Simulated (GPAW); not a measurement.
# TlBr (Fm-3m): G0W0 with GPAW, start to end

Wanted: ground state, empty states, screening and self-energy for TlBr (Fm-3m).

Main program and level: GPAW 26.7.0; LDA and many-body steps on it, plane waves.

### 1. The structure

The structure is cubic, space group Fm-3m (No. 225). Conventional cell: a = 6.684 Å, b = 6.684 Å, c = 6.684 Å, α = 90.00°, β = 90.00°, γ = 90.00°. Tl has 6 Br at 3.34 Å nearest. Nearest to Br lie 6 Tl at 3.34 Å. Farther neighbours and most contacts between anions are not listed.

Coordinates:

```cif
data_structure
_symmetry_space_group_name_H-M 'Fm-3m'
_symmetry_Int_Tables_number 225
_cell_length_a 6.6841
_cell_length_b 6.6841
_cell_length_c 6.6841
_cell_angle_alpha 90.000
_cell_angle_beta 90.000
_cell_angle_gamma 90.000
_cell_volume 298.62
loop_
_atom_site_label
_atom_site_type_symbol
_atom_site_symmetry_multiplicity
_atom_site_Wyckoff_symbol
_atom_site_fract_x
_atom_site_fract_y
_atom_site_fract_z
_atom_site_occupancy
Tl1 Tl 4 a 0.00000 0.00000 0.00000 1
Br1 Br 4 b 0.50000 0.00000 0.00000 1
```

The cell and positions are those that the Materials Project relaxed with its own functionals (PBE, PBE+U or r2SCAN), kept fixed. This is not the form that TlBr usually takes at ambient conditions. Spin-orbit coupling is left out unless a step names it.

### 2. Ground state

This step: GPAW 26.7.0; DFT, LDA, plane waves, PAW.

The ground-state density comes first.

The input, run.py:

```python
import json
import numpy as np
from gpaw.mpi import world
from ase import Atoms
from gpaw import GPAW, PW, FermiDirac

atoms = Atoms(['Tl', 'Br'],
    cell=[[0.0000000000, 3.3420417635, 3.3420417635],
      [3.3420417635, 0.0000000000, 3.3420417635],
      [3.3420417635, 3.3420417635, 0.0000000000]],
    scaled_positions=[[0.0000000000, 0.0000000000, 0.0000000000],
      [0.5000000000, 0.5000000000, 0.5000000000]],
    pbc=(True, True, True))
calc = GPAW(mode=PW(450),
    xc='LDA',
    kpts={'size': (6, 6, 6), 'gamma': True},
    occupations=FermiDirac(0.001),
    nbands=-7,
    convergence={'density': 1e-6, 'bands': -3},
    maxiter=100,
    txt='gs.txt')
atoms.calc = calc
res = {'energy': atoms.get_potential_energy()}
kpts = calc.get_ibz_k_points()
res['kpts'] = kpts
res['eigenvalues'] = [calc.get_eigenvalues(kpt=k) for k in range(len(kpts))]
res['n_electrons'] = calc.get_number_of_electrons()
calc.write('gs.gpw')

if world.rank == 0:
    with open('result.json', 'w') as f:
        json.dump(res, f, default=lambda x: x.tolist())
```

Command:

```
$ mpirun -n 4 gpaw python run.py
```

Numbers of over 12 decimals in the logs are rounded to 6 here.

The log of the run:

```text
__  _  _
 | _ |_)|_||  |
 |__||  | ||/\| - 26.7.0

Input parameters:
  mode=PW(ecut=450.000000),
  convergence={'density': 1e-06, 'bands': -3},
  kpts=MonkhorstPack(size=(6, 6, 6), gamma=True),
  maxiter=100,
  nbands=-7,
  occupations=Occupations(name='fermi-dirac', width=0.001, fixmagmom=False),
  xc=XC(name='LDA')
  [... matrices ...]
Diagonalizing LCAO Hamiltonian
Converting LCAO to pw mode

                  Br

       Tl

Atoms  # Å, Bohr magnetons
|   | symbol |        x |        y |        z |    initial magnetic moments |
| 0 |     Tl | 0.000000 | 0.000000 | 0.000000 | ( 0.0000,  0.0000,  0.0000) |
| 1 |     Br | 3.342042 | 3.342042 | 3.342042 | ( 0.0000,  0.0000,  0.0000) |

Unit cell  # Å
| periodic |        x |        y |        z |  lengths |    angles |
|      yes | 0.000000 | 3.342042 | 3.342042 | 4.726361 | 60.000000 |
|      yes | 3.342042 | 0.000000 | 3.342042 | 4.726361 | 60.000000 |
|      yes | 3.342042 | 3.342042 | 0.000000 | 4.726361 | 60.000000 |

Number of symmetries: 48
Symmetry operations  # r_c * U_cc + t_c -> r_c
|    | kind |            matrix            |
|  0 |  σ   |  1, 0, 0,  1, 0,-1,  1,-1, 0 |
|  1 |  C2  |  1, 0, 0,  1,-1, 0,  1, 0,-1 |
|  2 |  E   |  1, 0, 0,  0, 1, 0,  0, 0, 1 |
|  3 |  σ   |  1, 0, 0,  0, 0, 1,  0, 1, 0 |
|  4 |  C4  |  1, 0,-1,  1, 0, 0,  1,-1, 0 |
|  5 |  S6  |  1, 0,-1,  1,-1, 0,  1, 0, 0 |
|  6 |  σ   |  1, 0,-1,  0, 1,-1,  0, 0,-1 |
|  7 |  C3  |  1, 0,-1,  0, 0,-1,  0, 1,-1 |
|  8 |  S6  |  1,-1, 0,  1, 0, 0,  1, 0,-1 |
|  9 |  C4  |  1,-1, 0,  1, 0,-1,  1, 0, 0 |
| 10 |  C3  |  1,-1, 0,  0,-1, 1,  0,-1, 0 |
| 11 |  σ   |  1,-1, 0,  0,-1, 0,  0,-1, 1 |
| 12 |  σ   |  0, 1, 0,  1, 0, 0,  0, 0, 1 |
| 13 |  C4  |  0, 1, 0,  0, 1,-1, -1, 1, 0 |
| 14 |  C3  |  0, 1, 0,  0, 0, 1,  1, 0, 0 |
| 15 |  S6  |  0, 1, 0, -1, 1, 0,  0, 1,-1 |
| 16 |  C2  |  0, 1,-1,  1, 0,-1,  0, 0,-1 |
| 17 |  σ   |  0, 1,-1,  0, 1, 0, -1, 1, 0 |
| 18 |  S4  |  0, 1,-1,  0, 0,-1,  1, 0,-1 |
| 19 |  C4  |  0, 1,-1, -1, 1, 0,  0, 1, 0 |
| 20 |  C3  |  0, 0, 1,  1, 0, 0,  0, 1, 0 |
| 21 |  σ   |  0, 0, 1,  0, 1, 0,  1, 0, 0 |
| 22 |  S6  |  0, 0, 1,  0,-1, 1, -1, 0, 1 |
| 23 |  C4  |  0, 0, 1, -1, 0, 1,  0,-1, 1 |
| 24 |  S4  |  0, 0,-1,  1, 0,-1,  0, 1,-1 |
| 25 |  C3  |  0, 0,-1,  0, 1,-1,  1, 0,-1 |
| 26 |  C2  |  0, 0,-1,  0,-1, 0, -1, 0, 0 |
| 27 |  S6  |  0, 0,-1, -1, 0, 0,  0,-1, 0 |
| 28 |  S4  |  0,-1, 1,  1,-1, 0,  0,-1, 0 |
| 29 |  C4  |  0,-1, 1,  0, 0, 1, -1, 0, 1 |
| 30 |  C2  |  0,-1, 1,  0,-1, 0,  1,-1, 0 |
| 31 |  σ   |  0,-1, 1, -1, 0, 1,  0, 0, 1 |
| 32 |  C3  |  0,-1, 0,  1,-1, 0,  0,-1, 1 |
| 33 |  S6  |  0,-1, 0,  0, 0,-1, -1, 0, 0 |
| 34 |  S4  |  0,-1, 0,  0,-1, 1,  1,-1, 0 |
| 35 |  C2  |  0,-1, 0, -1, 0, 0,  0, 0,-1 |
| 36 |  C2  | -1, 1, 0,  0, 1, 0,  0, 1,-1 |
| 37 |  S6  | -1, 1, 0,  0, 1,-1,  0, 1, 0 |
| 38 |  S4  | -1, 1, 0, -1, 0, 1, -1, 0, 0 |
| 39 |  C3  | -1, 1, 0, -1, 0, 0, -1, 0, 1 |
| 40 |  S6  | -1, 0, 1,  0, 0, 1,  0,-1, 1 |
| 41 |  C2  | -1, 0, 1,  0,-1, 1,  0, 0, 1 |
| 42 |  C3  | -1, 0, 1, -1, 1, 0, -1, 0, 0 |
| 43 |  S4  | -1, 0, 1, -1, 0, 0, -1, 1, 0 |
| 44 |  C2  | -1, 0, 0,  0, 0,-1,  0,-1, 0 |
| 45 |  i   | -1, 0, 0,  0,-1, 0,  0, 0,-1 |
| 46 |  σ   | -1, 0, 0, -1, 1, 0, -1, 0, 1 |
| 47 |  C2  | -1, 0, 0, -1, 0, 1, -1, 1, 0 |

BZ-sampling:
  Number of BZ points: 216
  Number of IBZ points: 16

  Monkhorst-Pack size: [6, 6, 6]
  Monkhorst-Pack shift: [0.083333, 0.083333, 0.083333]

K-points  # in reciprocal-cell coordinates
|     |                                coordinates |     weight |
|   0 | (  0.00000000,   0.00000000,   0.00000000) | 0.00462963 |
|   1 | (  0.16666667,   0.16666667,   0.00000000) | 0.02777778 |
|   2 | (  0.16666667,   0.16666667,   0.16666667) | 0.03703704 |
|   3 | (  0.33333333,   0.16666667,   0.16666667) | 0.05555556 |
|   4 | (  0.33333333,   0.33333333,  -0.33333333) | 0.05555556 |
|   5 | (  0.33333333,   0.33333333,   0.00000000) | 0.02777778 |
|   6 | (  0.33333333,   0.33333333,   0.16666667) | 0.11111111 |
|   7 | (  0.33333333,   0.33333333,   0.33333333) | 0.03703704 |
|   8 | (  0.50000000,   0.33333333,  -0.33333333) | 0.11111111 |
|   9 | (  0.50000000,   0.33333333,  -0.16666667) | 0.05555556 |
| ... |                                            |            |
|  15 | (  0.50000000,   0.50000000,   0.50000000) | 0.01851852 |

Plane wave coefficients: 1639
Cutoff: 450.000000 eV

Spin-components: 1 (collinear spins)
Bands:           17
Projectors:      11
Spin-degeneracy: 2
Datatype:        complex128

  Storage: CPU
  Wave functions: 7_132_928 bytes (1_783_232 per core)
  Projectors: 9_230_848 bytes (2_307_712 per core)
  [... matrices ...]
Parallelization:
  kpt:    4
  domain: 1
  band:   1

Density:
  Valence electrons: 20.0
  Components: 1
  Grid points: [24 24 24]
  Charge: 0.0  # |e|

Potential:
  Grid points: [24 24 24]

species:
  Tl:
    name:    Thallium
    Z:       81.0
    valence: 13
    core:    68
    charge:  0.0  # [|e|]
    compensation charges:
      type: gauss
      rc: 0.38  # [Å]
      lmax: 2
    cutoffs:
      filter: 2.11  # [Å]
      core: 2.55  # [Å]
    projectors
    | kind |    occ | energy [eV] | rcut [Å] |
    |   6s |  2.000 |      -9.777 |    1.212 |
    |   6p |  1.000 |      -2.584 |    1.270 |
    |   5d | 10.000 |     -15.654 |    1.191 |
    |    s |        |      17.435 |    1.212 |
    |    p |        |      24.627 |    1.270 |
    |    d |        |      11.557 |    1.191 |

    Using partial waves for Tl as LCAO basis

  Br:
    name:    Bromine
    Z:       35.0
    valence: 7
    core:    28
    charge:  0.0  # [|e|]
    compensation charges:
      type: gauss
      rc: 0.35  # [Å]
      lmax: 2
    cutoffs:
      filter: 1.98  # [Å]
      core: 2.38  # [Å]
    projectors
    | kind |    occ | energy [eV] | rcut [Å] |
    |   4s |  2.000 |     -20.306 |    1.111 |
    |   4p |  5.000 |      -8.003 |    1.111 |
    |    s |        |       6.906 |    1.111 |
    |    p |        |      19.208 |    1.111 |
    |    d |        |       0.000 |    1.111 |

    Using partial waves for Br as LCAO basis

Reference energy: -620560.381906  # eV

eigensolver:
  PPCG
  Converge bands: -3
  niter=2

density mixing:
  MSR1-Mixer
  Pratt-step length: 0.05
  Maximum mixing coefficient: 0.75
  Old densities: 10
  SVD Regularization: 0.005
  Good broyden scale: 1.0
  Trust region scale: 1.0
  Backstep threshold: 4.0
  History deletion threshold: 6.0
  Fourier metric: weight=20.0, sigma=0.015

occupation numbers:
  Fermi-Dirac:
    width: 0.0010  # eV

poisson solver:
  ecut: 3600.000000  # eV

xc functional:
  name: None

Initialization done in: 1.183 s

convergence criteria:
- Maximum integral of absolute [dens]ity change: 1e-06 electrons / valence electron
- Maximum [total energy] change in last 3 cyles: 0.0005 eV / valence electron
- Maximum integral of absolute [eigenst]ate change: 4e-08 eV^2 / valence electron
maximum number of iterations: 100

SCF iterations
|iter     |     time |      energy | eigst |  dens |
|iter:   1|  |   -6.867941 | +1.36 |       |
|iter:   2|  |   -6.827184 | +0.29 | -1.38 |
|iter:   3|  |   -6.679364 | -0.98 | -1.42 |
|iter:   4|  |   -6.677947 | -3.01 | -1.98 |
|iter:   5|  |   -6.677890c| -4.52 | -2.42 |
|iter:   6|  |   -6.677896c| -5.93 | -3.34 |
|iter:   7|  |   -6.677897c| -6.97 | -3.82 |
|iter:   8|  |   -6.677897c| -7.52c| -4.79 |
|iter:   9|  |   -6.677897c| -8.12c| -5.50 |
|iter:  10|  |   -6.677897c| -8.51c| -6.29c|

Converged in 10 steps
SCF loop duration: 2.270 s (0.227 s/step)
Energy contributions relative to reference atoms: (reference = -620560.381906)
  [... matrices ...]
Energy contributions:
  Kinetic:           7.771659
  Coulomb:          -9.125468
  Zero:              0.055007
  External:          0.000000
  Xc:               -5.379096
  Entropy:          -0.000000
  Spinorbit:         0.000000
  ----------------------------
  Free energy:      -6.677897
  Extrapolated:     -6.677897

dipole moment: (-27.791766, -27.791766, -27.791766)  # |e|*Ang

Fermi level: 2.541
Eigenvalues  # (at kpt = [0.000, 0.000, 0.000])
| band index |      eig [eV] | occ [0-2] |
|          0 |       -12.189 |     2.000 |
|        ... |               |           |
|          2 |        -8.303 |     2.000 |
|          3 |        -8.303 |     2.000 |
|          4 |        -8.303 |     2.000 |
|          5 |        -8.303 |     2.000 |
|          6 |        -2.668 |     2.000 |
|          7 |         0.030 |     2.000 |
|          8 |         0.030 |     2.000 |
|          9 |         0.030 |     2.000 |
|         10 |         7.614 |     0.000 |
|         11 |         7.614 |     0.000 |
|         12 |         7.614 |     0.000 |
|         13 |         9.612 |     0.000 |
|         14 |         9.612 |     0.000 |
|         15 |         9.612 |     0.000 |
|         16 |        10.011 |     0.000 |

Gap: 1.916 eV
Transition (v -> c):
  (s=0, k=15, n=9, [0.50, 0.50, 0.50]) -> (s=0, k=15, n=10, [0.50, 0.50, 0.50])
No difference between direct/indirect transitions
# Writing to gs.gpw (mode='')
  [... matrices ...]
```

It took 5.3 s on 4 MPI ranks of Arm Neoverse V1, shared host; peak memory 0.6 GiB; 21 s of CPU time.

This step gave:

| Quantity | Value |
| --- | --- |
| total energy | -6.678 eV |
| gap | 1.916 eV |
| k of the valence top | 0.5, 0.5, 0.5 |
| k of the conduction bottom | 0.5, 0.5, 0.5 |
| least direct gap | 1.916 eV |

The gap is direct, at (0.500, 0.500, 0.500).

### 3. Empty states on the mesh, 4×4×4 mesh, 131 bands

The sums over transitions need many empty states on a uniform mesh; this step solves for them.

The input, run.py:

```python
import json
import numpy as np
from gpaw.mpi import world
from gpaw import GPAW

calc = GPAW('gs.gpw').fixed_density(kpts={'size': (4, 4, 4), 'gamma': True},
    parallel={'domain': 1, 'band': 1},
    txt='nscf.txt')
calc.diagonalize_full_hamiltonian(nbands=131)
calc.write('full.gpw', mode='all')
res = {}
kpts = calc.get_ibz_k_points()
res['kpts'] = kpts
res['eigenvalues'] = [calc.get_eigenvalues(kpt=k) for k in range(len(kpts))]
res['n_electrons'] = calc.get_number_of_electrons()

if world.rank == 0:
    with open('result.json', 'w') as f:
        json.dump(res, f, default=lambda x: x.tolist())
```

Command:

```
$ mpirun -n 4 gpaw python run.py
```

The log of the run:

```text
Diagonalizing LCAO Hamiltonian
Converting LCAO to pw mode
convergence criteria:
- Maximum integral of absolute [eigenst]ate change: 4e-08 eV^2 / valence electron
maximum number of iterations: 100

SCF iterations
|iter     |     time |      energy | eigst |  dens |
|iter:   1|  |             | +1.05 |       |
|iter:   2|  |             | +0.39 |       |
|iter:   3|  |             | -0.26 |       |
[...]
|iter:   7|  |             | -6.07 |       |
|iter:   8|  |             | -6.97 |       |
|iter:   9|  |             | -7.85c|       |
SCF steps: 9
  __  _  _
 | _ |_)|_||  |
 |__||  | ||/\| - 26.7.0

Input parameters:
  mode=PW(ecut=450.000000),
  convergence={'density': 1e-06, 'bands': -3},
  gpts=array([24, 24, 24]),
  kpts=MonkhorstPack(size=(4, 4, 4), gamma=True),
  maxiter=100,
  nbands=17,
  occupations=Occupations(name='fermi-dirac', width=0.001, fixmagmom=False),
  parallel={'domain': 1, 'band': 1},
  xc=XC(name='LDA')
Matrix size: 1639x1639
# Writing to full.gpw (mode='all')
  [... matrices ...]

timing:  # [seconds]
  Total: 9.044  # ━━━━━━━━━━━━━━━━━━━━━━━━━━━━━━━━━━━━━━━━━━━━━━━━━━━━━━━━━━━
```

Wall time 13 s (4 MPI ranks); peak memory 1.4 GiB; 53 s of CPU time.

This step gave:

| Property | Result |
| --- | --- |
| gap | 1.916 eV |
| k of the valence top | 0.5, 0.5, 0.5 |
| k of the conduction bottom | 0.5, 0.5, 0.5 |
| least direct gap | 1.916 eV |
| k points computed | 8 |
| lowest point of the top converged band, above the valence top | 72.3754 eV |

On this mesh the gap is 1.916 eV.

### 4. Screening and self-energy, 4×4×4 mesh, 121 bands, screening to 80 eV

G0W0 replaces the xc potential by the self-energy, built once from these orbitals. Only a window of levels is corrected, while the sums run over the empty bands that the input names.

This step: G0W0 on LDA, plane waves, PAW.

The input, run.py:

```python
import json
import numpy as np
from gpaw.mpi import world
from gpaw.response.g0w0 import G0W0

gw = G0W0('full.gpw',
    filename='gw',
    kpts=[0, 7],
    bands=(8, 12),
    ecut=80,
    nbands=121,
    integrate_gamma='WS',
    ppa=True)
gw.calculate()
res = {mode: {k: v for k, v in r.items() if k != 'sigma_eskwn'}
       for mode, r in gw.all_results.items()}

if world.rank == 0:
    with open('result.json', 'w') as f:
        json.dump(res, f, default=lambda x: x.tolist())
```

Command:

```
$ mpirun -n 4 gpaw python run.py
```

The log of the run:

```text
Using integrator: PointIntegrator
FrequencyGridDescriptor(from 0.000+0.000j to 0.000+27.211j eV, 2 points)
Nonperiodic BCs:  [False False False]
Using integrator: PointIntegrator
FrequencyGridDescriptor(from 0.000+0.000j to 0.000+27.211j eV, 2 points)
Nonperiodic BCs:  [False False False]
  ___  _ _ _
 |   || | | |
 | | || | | |
 |__ ||_____|
 |___|

BZ k-points: Symmetries present (total): 48

  [... matrices ...]
64 k-points: 4 x 4 x 4 Monkhorst-Pack grid + [1/8,1/8,1/8]
8 k-points in the irreducible part of the Brillouin zone
       k-points in crystal coordinates                weights
   0:     0.00000000    0.00000000    0.00000000          1/64
   1:     0.25000000    0.25000000    0.00000000          6/64
   2:     0.25000000    0.25000000    0.25000000          8/64
   3:     0.50000000    0.25000000   -0.25000000          6/64
   4:     0.50000000    0.25000000    0.25000000         12/64
   5:     0.50000000    0.50000000    0.00000000          3/64
   6:     0.50000000    0.50000000    0.25000000         24/64
   7:     0.50000000    0.50000000    0.50000000          4/64

Distributing spins, k-points and bands (1 x 2 x 4) over 4 processes
Number of blocks: 1

Quasi particle states:
k-points (IBZ indices): [0, 7]
Band range: (8, 12)
  [... matrices ...]
Computational parameters:
Plane wave cut-off: 80 eV
Number of bands: 121
Coulomb cutoff: None
Broadening: 0.1 eV

fxc modes: GW
Kernel: RPA
Using Godby-Needs plasmon-pole approximation:
  Fitting energy: i*E0, E0 = 1.000 Hartree
Summing all q:

Calculating screened Coulomb potential
No Coulomb truncation
FrequencyGridDescriptor(from 0.000+0.000j to 0.000+27.211j eV, 2 points)
Removing empty qpoint cache files...

Calculating chi0 body with:
    Ground state adapter containing:
    Number of spins: 1
    Number of kpoints: 64
    Number of irreducible kpoints: 8
    Number of completely occupied states: 10
    Number of partially occupied states: 10
    Occupied states memory: 2.109375 M / cpu

    Linear response parametrization:
    q_c: [0.0, 0.0, 0.0]
    Number of frequency points: 2
    Planewave cutoff: 80.0
    Number of bands: 121
    Number of planewaves: 113
    Broadening (eta): 1e-06
    comm.size: 4
    kncomm.size: 4
    blockcomm.size: 1

    Memory estimate of potentially large arrays:
        chi0_wGG: 0.389679 M / cpu
Integrating chi0 body.

Symmetries of q_c:
    Direct symmetries (Uq -> q): 48
    Indirect symmetries (TUq -> q): 0
In total 48 allowed symmetries.

  [... matrices ...]
8 groups of equivalent kpoints. 87.5% reduction.

Integral kind: response function
Integrating chi0 head and wings.

Symmetries of q_c:
    Direct symmetries (Uq -> q): 48
    Indirect symmetries (TUq -> q): 0
In total 48 allowed symmetries.

  [... matrices ...]
8 groups of equivalent kpoints. 87.5% reduction.

Integral kind: response function wings

Calculating chi0 body with:
    Ground state adapter containing:
    Number of spins: 1
    Number of kpoints: 64
    Number of irreducible kpoints: 8
    Number of completely occupied states: 10
    Number of partially occupied states: 10
    Occupied states memory: 2.109375 M / cpu

    Linear response parametrization:
[... the further q-points ...]

Results:
f:      Occupation numbers
eps:     KS-eigenvalues [eV]
vxc:     KS vxc [eV]
exx:     Exact exchange [eV]
sigma:   Self-energies [eV]
dsigma:  Self-energy derivatives
Z:       Renormalization factors
qp:      QP-energies [eV]

k-point 0 (0): (0.000, 0.000, 0.000)                GW
band       f     eps     vxc     exx   sigma  dsigma       Z      qp
                                                                   GW
   8   1.000   0.030 -15.401 -18.894   2.607  -0.282   0.780  -0.661
   9   1.000   0.030 -15.401 -18.894   2.607  -0.282   0.780  -0.661
  10   0.000   7.614 -12.300  -7.053  -3.787  -0.247   0.802   8.785
  11   0.000   7.614 -12.300  -7.053  -3.787  -0.247   0.802   8.785

k-point 1 (7): (0.500, 0.500, 0.500)                GW
band       f     eps     vxc     exx   sigma  dsigma       Z      qp
                                                                   GW
   8   1.000   0.193 -16.008 -19.455   2.569  -0.278   0.783  -0.494
   9   1.000   1.627 -17.056 -18.940   1.390  -0.248   0.801   1.231
  10   0.000   3.543  -9.587  -5.773  -3.000  -0.204   0.831   4.218
  11   0.000   5.588 -10.707  -6.330  -3.263  -0.213   0.825   6.507
```

Elapsed: 32 s, on 4 MPI ranks; peak memory 1.2 GiB; 2.1 min of CPU time.

Numbers from this step:

| Item | Value |
| --- | --- |
| G0W0 gap on the points computed | 2.988 eV |
| least direct G0W0 gap on the computed points | 2.988 eV |
| Z at the valence top | 0.8013 |
| Z at the conduction bottom | 0.8308 |
| starting gap on the mesh | 1.916 eV |
| k of the valence top | 0.5, 0.5, 0.5 |
| k of the conduction bottom | 0.5, 0.5, 0.5 |

The gap on the mesh goes from 1.92 eV to 2.99 eV, a correction of +1.07 eV.

Limits: finite bands, cutoff and mesh; no spin-orbit coupling. v1 is the top filled band, c1 the lowest empty one. Levels before and after the correction, in eV, zero at the valence-band top of each column:

```csv
,conduction bottom,valence top
Kohn-Sham,1.92,0.00
G0W0,2.99,0.00
```

```csv
,level,energy (eV)
Kohn-Sham,(0.5 0.5 0.5) v2,-1.433
Kohn-Sham,(0.5 0.5 0.5) v1,0.000
Kohn-Sham,(0.5 0.5 0.5) c1,1.916
Kohn-Sham,(0.5 0.5 0.5) c2,3.962
G0W0,(0.5 0.5 0.5) v2,-1.725
G0W0,(0.5 0.5 0.5) v1,0.000
G0W0,(0.5 0.5 0.5) c1,2.988
G0W0,(0.5 0.5 0.5) c2,5.276
```

### 5. Where the time went

Times are wall times on 4 MPI ranks of Arm Neoverse V1, shared host, good to a factor of about two.

```csv
step,time,share,memory (GiB)
ground state,5.3 s,11 %,0.6
empty states on the mesh,13 s,26 %,1.4
screening and self-energy,32 s,63 %,1.2
```

### 6. Summary of results

```
LDA gap              : 1.92 eV, direct
G0W0 gap on the mesh : 2.99 eV
GW settings          : 4×4×4 mesh, 121 bands, screening to 80 eV, Godby-Needs plasmon pole
known limits         : not at the basis limit; no spin-orbit coupling
```

In words: G0W0 moves the gap on the mesh from 1.92 eV to 2.99 eV (+1.07 eV), with Z of 0.80 and 0.83 at the edges. Only 2 of the mesh's irreducible points were corrected, so a valley elsewhere could overtake. The dearest step here is «screening and self-energy». Bands and cutoff are finite, so the gap is not at the basis limit. The miss can reach some tenths of an eV and take either sign; the mesh is an error of its own. These stock PAW sets were not made for GW; the filled d or f shell of Br lies in the frozen core, which bears on start and correction. In the G0W0 run levels were corrected at 2 k points alone, so a gap called «on the mesh» is the least over those, and an edge elsewhere would be missed. Where an edge is built on 6p states of lead, bismuth or thallium, scalar-relativistic gaps usually stand too wide, by a few tenths to over one eV. The many-body steps are scalar-relativistic: spin-orbit coupling is not in them.

[Paths, hosts, dates, memory and timing lines, banners, echoed tables and standing remarks are left out of the program output.]

[Logs are printed without paths, hosts, clocks, repeated set-up lines and the standing remarks that a program may print on its own settings, such as how far it seeks lower states.]

[Runs of the session that timed out or met a known fault of the program may be left out.]

[Hosts, paths, dates, database ids (printed as entryN), source tags and the programs' standing remarks are cut or masked in the printed files.]
